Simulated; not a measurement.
## How many bands does the GW gap of CsGeBr3 (R3m) need?

How do accuracy and time trade against each other in G0W0 on CsGeBr3 (R3m)?

Method: G0W0 on PBE, plane waves, PAW.

## (1) The starting structure

Symmetry: R3m, No. 160, trigonal system. The conventional cell has a = 7.939 Å, b = 7.939 Å, c = 10.005 Å, α = 90.00°, β = 90.00°, γ = 120.00°. Nearest to Cs lie 12 Br at 3.97 to 4.09 Å. Nearest to Ge lie 6 Br at 2.55 to 3.14 Å. Nearest to Br lie 2 Ge at 2.55 to 3.14 Å and 4 Cs at 3.97 to 4.09 Å. Farther neighbours and most contacts between anions are not listed.

As a file:

```cif
data_structure
_symmetry_space_group_name_H-M 'P 1'
_symmetry_Int_Tables_number 1
_cell_length_a 5.6682
_cell_length_b 5.6682
_cell_length_c 5.6682
_cell_angle_alpha 88.897
_cell_angle_beta 88.897
_cell_angle_gamma 88.897
_cell_volume 182.01
loop_
_atom_site_label
_atom_site_type_symbol
_atom_site_fract_x
_atom_site_fract_y
_atom_site_fract_z
_atom_site_occupancy
Cs1 Cs 0.00130 0.00130 0.00130 1
Ge2 Ge 0.47708 0.47708 0.47708 1
Br3 Br 0.02867 0.50547 0.50547 1
Br4 Br 0.50547 0.50547 0.02867 1
Br5 Br 0.50547 0.02867 0.50547 1
```

The cell and positions are those that the Materials Project relaxed with its own functionals (PBE, PBE+U or r2SCAN), kept fixed. Spin-orbit coupling is left out unless a step names it. The default PAW set here is soft_2. Its files were made with PBE.

## (2) 352 empty bands, screening to 90 eV

G0W0 replaces the xc potential by the self-energy, built once from these orbitals. Only a window of levels is corrected, while the sums run over the empty bands that the input names.

File input.yaml:

```yaml
crystal:
  lattice:
    - [3.9692828316, 2.2916665113, 3.3349688208]
    - [-3.9692828316, 2.2916665113, 3.3349688208]
    - [0.0, -4.5833330226, 3.3349688208]
  atoms:
    - { symbol: Cs, position: [0.00130404, 0.00130404, 0.00130404] }
    - { symbol: Ge, position: [0.47708291, 0.47708291, 0.47708291] }
    - { symbol: Br, position: [0.02866813, 0.50547246, 0.50547246] }
    - { symbol: Br, position: [0.50547246, 0.50547246, 0.02866813] }
    - { symbol: Br, position: [0.50547246, 0.02866813, 0.50547246] }
kpoints:
  mp_grid: { grid: [4, 4, 4] }
hamiltonian:
  xc: pbe
scf:
  occupations: { method: fixed }
gw:
  n_empty_bands: 352
  ecut_chi: 90.0
  qp_bands: [v2, c2]
  qp_kpoints: band_edges
  screening: { model: contour_deformation }
```

Launch:

```console
$ dft run input.yaml --threads 3 --pin off --max-ram 64512MiB --backend cuda --events-out ev --progress --plain --runs-dir out --devices 1 --max-vram 24GiB  # rebuilt from the run's record
```

Numbers of over 12 decimals in the logs are rounded to 6 here.

Log:

```text
GPUs: using 1 of 1 available (devices: 1).
Engine: dft, x86_64-unknown-linux-gnu
Pseudopotentials: kind: paw
Pseudopotential: Cs, paw, valence charge 9, recommended cutoff 420 eV (normal), Cs.paw
Pseudopotential: Ge, paw, valence charge 14, recommended cutoff 420 eV (normal), Ge.paw
Pseudopotential: Br, paw, valence charge 7, recommended cutoff 420 eV (normal), Br.paw
Functional definition: PBE
  parameter kappa = 0.804
  parameter beta = 0.066725
  exchange = pbe_x(kappa = kappa, mu = beta*pi^2/3)
  correlation = pbe_c(beta = beta)
device memory: the entry about to start is reckoned to put 1.2 GiB on a device that reports 65.4 GiB free (of which the cap on the GPU budget leaves the run 24.0 GiB)
GPU FFT provider: cuFFT
GPU libraries: cuBLAS 13.8.2, cuFFT 12.4.0, cuSOLVER 12.3.4
Crystal: 5 atoms, lattice volume = 182.015 Å³
Basis set: ecut = 420 eV, 3569 PW (Γ)
Bands: 27, of which v1, the nominal top of the filled ones, is band 22 counted from 1 (21 counted from 0)
Symmetry: 6 space group operations
Space group: R3m (ITA 160), of the structure as read, at distance tolerance 5.7e-5 Å
k-points: 13 of 64 (time reversal used)
Non-local potential: Cs, projectors of the file, l = 0: 3, l = 1: 2, l = 2: 2, l = 3: 2
Non-local potential: Ge, projectors of the file, l = 0: 2, l = 1: 2, l = 2: 3, l = 3: 1
Non-local potential: Br, projectors of the file, l = 0: 2, l = 1: 2, l = 2: 2
PAW form: soft (Blöchl's): semilocal exchange-correlation on the pseudo side does not see the compensation charge
PAW one-centre angular grid: Cs, 194 points (default); XC on 64 Gauss nodes
PAW one-centre angular grid: Ge, 590 points (default); XC on 64 Gauss nodes
PAW one-centre angular grid: Br, 110 points (default); XC on 64 Gauss nodes
Initial density: superposition of atomic densities (neutral atoms: chi_scale 0, normalization atom), corrected by the library's trained network
Initial wavefunctions: pseudopotential atomic-orbital guess
GPU buffer pool allocated for 64000 grid points (all kernels)
GPU transforms: local potential and band sums: pruned to the plane-wave sphere, on 40×40×40
Functional: x = pbe(κ = 0.804, μ = 0.219515), c = pbe(β = 0.066725)
SCF iter   1: F=—  HF=-18320.941313 eV  |F-HF|=—  |Δ(HF+E_count)|=         —  Δρ=1.08e-3  dr2=2.93e-3  ethr=1.77e-3  ⟨swp⟩=5.8  Hψ=1457  notcnv=0  defer=34
preconditioner: auto → Resta (q_TF=auto, 2.153 Å⁻¹)  ε∞=3.3  [insulator: Δε(μ)=1.226 eV  Ē_g=10.367 eV  n_scr=26 (ndim 8)  ℏωp=15.6 eV  f_vac=0.040  ε∞_Penn≈3.3]
SCF iter   2: F=—  HF=-18320.941339 eV  |F-HF|=—  |Δ(HF+E_count)|=   2.60e-5  Δρ=4.94e-4  dr2=3.50e-4  ethr=6.65e-6  ⟨swp⟩=3.2  Hψ=845  notcnv=0  defer=38
SCF iter   3: F=—  HF=-18320.941495 eV  |F-HF|=—  |Δ(HF+E_count)|=   1.57e-4  Δρ=1.50e-4  dr2=2.90e-5  ethr=7.95e-7  ⟨swp⟩=2.2  Hψ=610  notcnv=0  defer=36
SCF iter   4: F=—  HF=-18320.941527 eV  |F-HF|=—  |Δ(HF+E_count)|=   3.23e-5  Δρ=3.53e-5  dr2=2.44e-6  ethr=6.58e-8  ⟨swp⟩=2.0  Hψ=637  notcnv=0  defer=34
SCF iter   5: F=—  HF=-18320.941529 eV  |F-HF|=—  |Δ(HF+E_count)|=   1.94e-6  Δρ=1.32e-5  dr2=4.03e-7  ethr=5.55e-9  ⟨swp⟩=2.0  Hψ=624  notcnv=0  defer=34
SCF iter   6: F=-18320.941530 eV  HF=-18320.941530 eV  |F-HF|=2.96e-8  |Δ(HF+E_count)|=   3.19e-7  Δρ=3.60e-6  dr2=2.65e-8  ethr=2.27e-10  ⟨swp⟩=11.4  Hψ=1633  notcnv=0
SCF 1 converged in 6 iterations: F = -18320.941530 eV  dr2 = 2.65e-8
  greatest PAW one-centre occupation: 0.998 electrons in one spin orbital (limit 2), on the Ge atom at site 1 (counted from 0), in its partial waves of l = 2
device memory: the entry about to start is reckoned to put 1.2 GiB (of the 1.4 GiB reckoned in all, the device holds 0.1 GiB already) on a device that reports 65.8 GiB free (of which the cap on the GPU budget leaves the run 23.9 GiB)
NSCF: frozen V_eff on 13 k-points, pencils in batches of 32, up to order 108
the band table was solved once the SCF had ended and its energy, with any forces and stress, was formed, with the checks that follow a solve (1646 applications of the Hamiltonian). They found nothing against the state; the energy, forces and stress were not computed again (output.eigenvalues in the input reference)
device memory: the entry about to start is reckoned to put 5.9 GiB on a device that reports 66.0 GiB free (of which the cap on the GPU budget leaves the run 24.0 GiB)
NSCF: frozen V_eff on 13 k-points
G₀W₀ screening: q 1/13
[... further progress lines ...]
device memory: the entry about to start is reckoned to put 0.6 GiB on a device that reports 70.9 GiB free (of which the cap on the GPU budget leaves the run 24.0 GiB)
NSCF: frozen V_eff on 1 k-points
device memory: the entry about to start is reckoned to put 0.6 GiB on a device that reports 68.8 GiB free (of which the cap on the GPU budget leaves the run 24.0 GiB)
NSCF: frozen V_eff on 1 k-points
device memory: the entry about to start is reckoned to put 0.6 GiB on a device that reports 68.5 GiB free (of which the cap on the GPU budget leaves the run 24.0 GiB)
NSCF: frozen V_eff on 1 k-points
SCF converged after 6 iterations
Free energy (F): -18320.941530 eV
Harris-Foulkes:  -18320.941530 eV  (|F-HF|=2.96e-8)
Internal energy: -18320.941530 eV  (E = F + TS)
E sigma→0 (E₀):  -18320.941530 eV
Fermi energy:    4.020976 eV
--- Per-component energies (eV) ---
  E_band       = -321.967600
  E_kinetic    = 651.013254
  E_local      = -4109.473094  (includes V_loc(G=0)·N_el)
  E_nonlocal   = 654.228344
  E_hartree    = 1670.036219
  E_xc         = -1042.898560
  E_vxc        = -500.743484  (∫ρ·V_xc dr)
  E_paw        = -13820.436261  (= ΣΔE_a)
  E_vpaw       = -357.063031  (= ΣTr[D̂ρ^β])
  E_aug_tail   = 0.000284  (compensation charges beyond the density's cutoff)
  E_ewald      = -2323.411715
  E_smearing   = -0.000000  (= −TS)
  E_closure    = 0.000000  (closes the sum)
  Σ components = -18320.941530   (vs F -18320.941530, Δ=0.00e0)
--- Band table (eV; the first three rows and the last of 13) ---
  k-point 0: bands = [... 18 lower, 1.6646, 1.7952, 1.7952, 1.8502, 7.0819, 7.9392, 7.9392, 8.1683, ... 1 higher]
  k-point 1: bands = [... 18 lower, 1.6043, 1.6057, 1.7252, 1.9649, 7.6248, 7.7559, 8.3704, 8.4190, ... 1 higher]
  k-point 2: bands = [... 18 lower, 1.5365, 1.5388, 1.6598, 2.4388, 6.1924, 8.5539, 8.6794, 8.9903, ... 1 higher]
  k-point 12: bands = [... 18 lower, 2.1484, 2.1484, 2.1643, 4.0210, 5.2329, 5.4342, 5.4342, 8.5895, ... 1 higher]
--- G₀W₀: contour deformation, 7 samples at zero and on the imaginary axis and 2 off it, 64 q-points, 352 empty bands' worth ---
  eigenvalues of the whole cell's RPA ε∞ on this k-mesh (on a slab, of 1 + 4πα/V) = 5.7743, 5.7743, 6.0635; static W/v taken at q = 0 is 0.170373
  bands read: the sum over 374 bands ends inside a degenerate multiplet in 1 slot, whose members it reads at an even weight; the widest, k=0: bands 374 to 375 (counted from 1) at 1/2 each
  gw.qp_kpoints: band_edges: 4 of 13 stored k-points solved, in 1 pass; an edge of the gap read off the rows below is read off those points alone
    valence top: of the k-points left out ik 11 came nearest to being solved in a further pass, in band 22 (counted from 1, as in the quasiparticle table): it holds the edge there only if its correction is more favourable than any solved in that band by at least 1.138 eV; those differ by 0.447 eV
    conduction bottom: of the k-points left out ik 8 came nearest to being solved in a further pass, in band 23 (counted from 1, as in the quasiparticle table): it holds the edge there only if its correction is more favourable than any solved in that band by at least 0.404 eV; those differ by 0.194 eV
    ik  band        ε_KS         Σx   Σc(E_QP)       V_xc       Z   E_QP_lin       E_QP  E_QP is
     0    21      1.7952   -19.4744     2.7685   -15.7470  0.7355     0.7912     0.8363  root
     0    22      1.8502   -19.2747     2.7286   -15.6193  0.7324     0.8812     0.9234  root
     0    23      7.0819    -4.1310    -3.3903    -7.7854  0.8116     7.3478     7.3460  root
     0    24      7.9392    -3.6413    -3.3694    -7.3663  0.8105     8.2982     8.2948  root
     6    21      2.1440   -19.6976     2.7856   -15.9381  0.7382     1.1242     1.1702  root
     6    22      3.2522   -18.0832     1.2844   -16.2295  0.7522     2.6734     2.6831  root
     6    23      5.7290    -8.8016    -3.4511   -12.7109  0.7653     6.1931     6.1871  root
     6    24      5.9021    -8.6910    -3.4867   -12.6258  0.7627     6.3559     6.3501  root
    10    21      2.1520   -19.7215     2.7848   -15.9634  0.7382     1.1331     1.1787  root
    10    22      3.4368   -17.6966     1.0920   -16.0720  0.7543     2.8963     2.9043  root
    10    23      5.5208    -8.7183    -3.3837   -12.5446  0.7680     5.9687     5.9633  root
    10    24      5.6766    -8.5176    -3.4134   -12.3576  0.7661     6.1082     6.1032  root
    12    21      2.1643   -19.7570     2.7887   -15.9931  0.7385     1.1431     1.1890  root
    12    22      4.0210   -17.9240     0.8672   -16.5773  0.7584     3.5358     3.5416  root
    12    23      5.2329    -8.4956    -3.3316   -12.2568  0.7717     5.6674     5.6625  root
    12    24      5.4342    -8.1714    -3.3664   -11.9441  0.7698     5.8450     5.8406  root
```

Wall time 11 s (1 × NVIDIA H100 80GB HBM3 (shared by 3 runs) with 3 threads of AMD EPYC 7R13 (Zen 3), shared host); peak memory 1.8 GiB.

The column dr2 measures how far the density is from self-consistency, as an energy; F and HF (Harris–Foulkes) agree once it is small.

This step gave:

```
bands summed                                 : 374
RPA ε∞ on this mesh (eigenvalues)            : 5.774, 5.774, 6.064
plane waves in the screening matrix          : 353
q-points in the mesh                         : 64
G0W0 gap on the mesh                         : 2.121 eV
k of the valence top                         : -0.5, -0.5, -0.5
k of the conduction bottom                   : -0.5, -0.5, -0.5
starting gap on the mesh                     : 1.212 eV
Z at the valence top                         : 0.7584
Z at the conduction bottom                   : 0.7717
least direct G0W0 gap on the computed points : 2.121 eV
```

The gap on the mesh goes from 1.21 eV to 2.12 eV, a correction of +0.91 eV. Between the two edge states, bare exchange in place of the xc potential would open the gap by 5.11 eV, and correlation takes back 4.20 eV.

## (3) 998 empty bands, screening to 180 eV

Another rung: the empty bands reach about as high as the screening cutoff, so the two stay in balance.

input.yaml: that of step 2 with these lines changed.

```diff
@@ -18,4 +18,4 @@
 gw:
-  n_empty_bands: 352
-  ecut_chi: 90.0
+  n_empty_bands: 998
+  ecut_chi: 180.0
   qp_bands: [v2, c2]
```

Log:

```text
GPUs: using 1 of 1 available (devices: 1).
[...]
GPU FFT provider: cuFFT
GPU libraries: cuBLAS 13.8.2, cuFFT 12.4.0, cuSOLVER 12.3.4
Crystal: 5 atoms, lattice volume = 182.015 Å³
Basis set: ecut = 420 eV, 3569 PW (Γ)
Bands: 27, of which v1, the nominal top of the filled ones, is band 22 counted from 1 (21 counted from 0)
[... 1 set-up line as in the run before ...]
[...]
k-points: 13 of 64 (time reversal used)
[...]
GPU buffer pool allocated for 64000 grid points (all kernels)
[...]
SCF iter   1: F=—  HF=-18320.941313 eV  |F-HF|=—  |Δ(HF+E_count)|=         —  Δρ=1.08e-3  dr2=2.93e-3  ethr=1.77e-3  ⟨swp⟩=5.8  Hψ=1457  notcnv=0  defer=34
[...]
SCF iter   6: F=-18320.941530 eV  HF=-18320.941530 eV  |F-HF|=2.96e-8  |Δ(HF+E_count)|=   3.19e-7  Δρ=3.60e-6  dr2=2.65e-8  ethr=2.27e-10  ⟨swp⟩=11.4  Hψ=1633  notcnv=0
SCF 1 converged in 6 iterations: F = -18320.941530 eV  dr2 = 2.65e-8
[...]
NSCF: frozen V_eff on 13 k-points, pencils in batches of 32, up to order 108
[...]
NSCF: frozen V_eff on 13 k-points
G₀W₀ screening: q 1/13
[... further progress lines ...]
[...]
SCF converged after 6 iterations
Free energy (F): -18320.941530 eV
[...]
Internal energy: -18320.941530 eV  (E = F + TS)
E sigma→0 (E₀):  -18320.941530 eV
Fermi energy:    4.020976 eV
[...]
--- Band table (eV; the first three rows and the last of 13) ---
  k-point 0: bands = [... 18 lower, 1.6646, 1.7952, 1.7952, 1.8502, 7.0819, 7.9392, 7.9392, 8.1683, ... 1 higher]
  k-point 1: bands = [... 18 lower, 1.6043, 1.6057, 1.7252, 1.9649, 7.6248, 7.7559, 8.3704, 8.4190, ... 1 higher]
  k-point 2: bands = [... 18 lower, 1.5365, 1.5388, 1.6598, 2.4388, 6.1924, 8.5539, 8.6794, 8.9903, ... 1 higher]
  k-point 12: bands = [... 18 lower, 2.1484, 2.1484, 2.1643, 4.0210, 5.2329, 5.4342, 5.4342, 8.5895, ... 1 higher]
[...]
`?` marks the rows in doubt; gw_qp.tsv's column doubts and the gw_qp event give each row's grounds
[...]
0    21      1.7952   -19.4744     2.5548   -15.7470  0.7335     0.5086     0.6226  root ?
     0    22      1.8502   -19.2747     2.5070   -15.6193  0.7304     0.6033     0.7018  root
     0    23      7.0819    -4.1310    -3.4648    -7.7854  0.8114     7.2723     7.2715  root
     0    24      7.9392    -3.6413    -3.4424    -7.3663  0.8102     8.2238     8.2217  root
     6    21      2.1440   -19.6976     2.5109   -15.9381  0.7362     0.8322     0.8954  root ?
     6    22      3.2522   -18.0832     0.9819   -16.2295  0.7506     2.3523     2.3804  root
     6    23      5.7290    -8.8016    -3.6452   -12.7109  0.7647     5.9948     5.9930  root
     6    24      5.9021    -8.6910    -3.6731   -12.6258  0.7621     6.1656     6.1638  root
    10    21      2.1520   -19.7215     2.5092   -15.9634  0.7362     0.8403     0.9031  root ?
    10    22      3.4368   -17.6966     0.7886   -16.0720  0.7528     2.5767     2.6009  root
    10    23      5.5208    -8.7183    -3.5735   -12.5446  0.7675     5.7752     5.7736  root
    10    24      5.6766    -8.5176    -3.5924   -12.3576  0.7656     5.9257     5.9241  root
    12    21      2.1643   -19.7570     2.5088   -15.9931  0.7364     0.8492     0.9091  root ?
    12    22      4.0210   -17.9240     0.5364   -16.5773  0.7568     3.1901     3.2108  root
    12    23      5.2329    -8.4956    -3.5148   -12.2568  0.7712     5.4808     5.4794  root
    12    24      5.4342    -8.1714    -3.5338   -11.9441  0.7694     5.6746     5.6732  root
```

It took 59 s on 1 × NVIDIA H100 80GB HBM3 (shared by 3 runs) with 3 threads; peak memory 4.2 GiB.

Numbers from this step:

```
bands summed                                 : 1020
RPA ε∞ on this mesh (eigenvalues)            : 5.769, 5.769, 6.058
plane waves in the screening matrix          : 1009
q-points in the mesh                         : 64
G0W0 gap on the mesh                         : 2.269 eV
k of the valence top                         : -0.5, -0.5, -0.5
k of the conduction bottom                   : -0.5, -0.5, -0.5
starting gap on the mesh                     : 1.212 eV
Z at the valence top                         : 0.7568
Z at the conduction bottom                   : 0.7712
least direct G0W0 gap on the computed points : 2.269 eV
```

Against the run with 4×4×4 mesh, 352 empty bands, screening to 90 eV, the gap moves by +0.15 eV.

## (4) Changing the frequency model: 4×4×4 mesh, 998 empty bands, screening to 180 eV, plasmon pole

A plasmon pole stands in for the full frequency dependence of the screening; this run shows what that costs in accuracy.

input.yaml: that of step 3 with these lines changed.

```diff
@@ -22,2 +22,2 @@
   qp_kpoints: band_edges
-  screening: { model: contour_deformation }
+  screening: { model: godby_needs }
```

Log:

```text
GPUs: using 1 of 1 available (devices: 1).
[...]
GPU FFT provider: cuFFT
GPU libraries: cuBLAS 13.8.2, cuFFT 12.4.0, cuSOLVER 12.3.4
Crystal: 5 atoms, lattice volume = 182.015 Å³
Basis set: ecut = 420 eV, 3569 PW (Γ)
Bands: 27, of which v1, the nominal top of the filled ones, is band 22 counted from 1 (21 counted from 0)
[... 1 set-up line as in the run before ...]
[...]
k-points: 13 of 64 (time reversal used)
[...]
6    24      5.9021    -8.6910    -3.5950   -12.6258  0.7896     6.2428     6.2419  root
[...]
12    21      2.1643   -19.7570     2.5151   -15.9931  0.7732     0.8994     0.9155  root
    12    22      4.0210   -17.9240     0.6204   -16.5773  0.7812     3.2916     3.2948  root
    12    23      5.2329    -8.4956    -3.4419   -12.2568  0.7966     5.5530     5.5522  root
    12    24      5.4342    -8.1714    -3.4671   -11.9441  0.7949     5.7405     5.7398  root
[key lines of the parts left out:]
SCF converged after 6 iterations
Free energy (F): -18320.941530 eV
Fermi energy:    4.020976 eV
```

Elapsed: 48 s, on 1 × NVIDIA H100 80GB HBM3 (shared by 3 runs) with 3 threads; peak memory 6.5 GiB; 94 s of CPU time.

This step gave:

```yaml
bands_summed: 1020
plasmon_pole_fit_frequency: 18.26 eV
rpa_eps_infinity_on_this_mesh_eigenvalues: 5.769, 5.769, 6.058
plane_waves_in_the_screening_matrix: 1009
g0w0_gap_on_the_mesh: 2.257 eV
k_of_the_valence_top: -0.5, -0.5, -0.5
k_of_the_conduction_bottom: -0.5, -0.5, -0.5
starting_gap_on_the_mesh: 1.212 eV
least_direct_g0w0_gap_on_the_computed_points: 2.257 eV
```

Against the run with 4×4×4 mesh, 998 empty bands, screening to 180 eV, the gap moves by −0.011 eV.

## (5) Convergence and cost

Times are wall times on 1 × NVIDIA H100 80GB HBM3 (shared by 3 runs) with 3 threads of AMD EPYC 7R13 (Zen 3), shared host, good to a factor of about two.

```csv
mesh,files,frequency,bands summed,cutoff (eV),start (eV),G0W0 (eV),time,host memory (GiB)
4×4×4,default PAW,contour deformation,374,90,1.212,2.121,11 s,1.8
4×4×4,default PAW,contour deformation,1020,180,1.212,2.269,59 s,4.2
4×4×4,default PAW,plasmon pole,1020,180,1.212,2.257,48 s,6.5
```

How the two edges are built up, in eV (the quasiparticle level is the starting level plus Σx plus Σc less Vxc):

```
       run               edge  start      Σx     Σc     Vxc     Z    QP
 374 bands        valence top   4.02  -17.92   0.87  -16.58  0.76  3.54
 374 bands  conduction bottom   5.23   -8.50  -3.33  -12.26  0.77  5.66
1020 bands        valence top   4.02  -17.92   0.54  -16.58  0.76  3.21
1020 bands  conduction bottom   5.23   -8.50  -3.51  -12.26  0.77  5.48
```

## (6) Outcome

```json
{"374 bands, 90 eV": "2.121 eV", "1020 bands, 180 eV": "2.269 eV", "estimated limit in bands and cutoff": "2.35 eV", "mesh and start": "4×4×4, PBE"}
```

A line in one over the bands through the two rungs gives 2.35 eV, +0.09 eV from the top rung; with two points alone it is an unchecked estimate. The rungs stand 0.23 eV (374 bands) and 0.09 eV (1020 bands) from it. From 374 to 1020 bands the gap moves by +0.15 eV while the time grows 5.3-fold. Σc changes by −0.33 eV at the valence top and −0.18 eV at the conduction bottom, so both edges matter. The plasmon-pole model gives −0.01 eV against contour deformation, 1 % of the correction. The many-body steps are scalar-relativistic: spin-orbit coupling is not in them.

[Paths, hosts, dates, memory and timing lines, banners, echoed tables and standing remarks are left out of the program output.]

[Logs are printed without paths, hosts, clocks, repeated set-up lines and the standing remarks that a program may print on its own settings, such as how far it seeks lower states.]

[Runs of the session that timed out or met a known fault of the program may be left out.]

[Cells called generated may have been cut or substituted from an entry of the Crystallography Open Database or the Materials Project.]

[Hosts, paths, dates, database ids (printed as entryN), source tags and the programs' standing remarks are cut or masked in the printed files.]
